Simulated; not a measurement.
# Mg3ZnC (Pm-3m): vibrational entropy S against temperature, fitted and tested on a withheld row

System: Mg3ZnC (Pm-3m), 3 Mg, 1 Zn and 1 C in the cell. Cell as run: a = 4.362, b = 4.362, c = 4.362 Å, angles 90.0, 90.0, 90.0°, 5 atoms. From the study “Mg3ZnC (Pm-3m): phonons and vibrational spectra”.

Method: DFT PBEsol, scalar-relativistic, plane waves, PAW; PAW set soft_1. Settings shared by all rows: cutoff 420 eV, 8×8×8 k-mesh, 4×4×4 q-mesh, Methfessel-Paxton occupations, smearing width 0.2 eV, PAW set soft 1. These are harmonic frequencies at zero temperature: anharmonic shifts, linewidths and thermal expansion are left out.

Harmonic thermodynamic functions per atom, from the density of states. Interpolated from a 4×4×4 q mesh.

The table, with one value held back:

| temperature (K) | vibrational entropy S (J/mol-atom/K) |
| --- | --- |
| 0 | 0.00 |
| 50 | 2.71 |
| 100 | 9.16 |
| 200 | 20.24 |
| 300 | 28.52 |
| 400 | 34.94 |
| 500 | 40.14 |
| 600 | ? |
| 700 | 48.19 |
| 800 | 51.44 |
| 900 | 54.32 |
| 1000 | 56.90 |

Fit the rows given and predict the vibrational entropy S at temperature = 600 K.

**Law.** At high temperature the harmonic entropy is S = 3R [ln(T/θ₀) + 1] + b/T², with kθ₀ the geometric mean of ħω, so S − 3R ln T is a straight line in 1/T² (3R = 24.943 J/(mol K), T in K). Only rows from 300 K up are used. In symbols, S − 3R ln T = c0 + c1 (10⁴/T²), with vibrational entropy S in J/mol-atom/K.

**Fit.** Least squares on 7 rows: the means are 0.0388556 for 10⁴/T² and -114.915 for S − 3R ln T; the sums about the means are Sxx = 0.00819644 and Sxy = 0.133905. So c1 = Sxy/Sxx = 16.3369 and c0 = -114.915 − c1 × 0.0388556 = -115.55.

| temperature (K) | 10⁴/T² | S − 3R ln T | computed | fit | computed − fit |
| --- | --- | --- | --- | --- | --- |
| 300 | 0.11111 | -113.7517 | 28.52 | 28.537 | -0.017 |
| 400 | 0.0625 | -114.5075 | 34.94 | 34.919 | 0.021 |
| 500 | 0.04 | -114.8735 | 40.14 | 40.117 | 0.023 |
| 700 | 0.020408 | -115.2162 | 48.19 | 48.190 | 0.000 |
| 800 | 0.015625 | -115.2969 | 51.44 | 51.442 | -0.002 |
| 900 | 0.012346 | -115.3549 | 54.32 | 54.327 | -0.007 |
| 1000 | 0.01 | -115.4029 | 56.90 | 56.916 | -0.016 |

The intercept is 3R (1 − ln θ₀), so θ₀ = exp(1 − c0/3R) = 279 K, or 194 cm⁻¹.

**Prediction.** At temperature = 600 K, 10⁴/T² = 0.027778, the fit gives S − 3R ln T = -115.0962, so the law predicts 44.465 J/mol-atom/K. The computed value is 44.48 J/mol-atom/K, 0.015 above the prediction (under 0.1 % of it). The row lies between fitted rows, so this is an interpolation.

Run time: 11 min on 4 threads of Intel Xeon Platinum 8559C (Emerald Rapids), shared host (DFPT phonons, PBEsol, Mg3ZnC, 5 atoms, k-mesh 8×8×8, cutoff 420 eV, q-mesh 4×4×4).

[Hosts, paths, dates, database ids (printed as entryN), source tags and the programs' standing remarks are cut or masked in the printed files.]
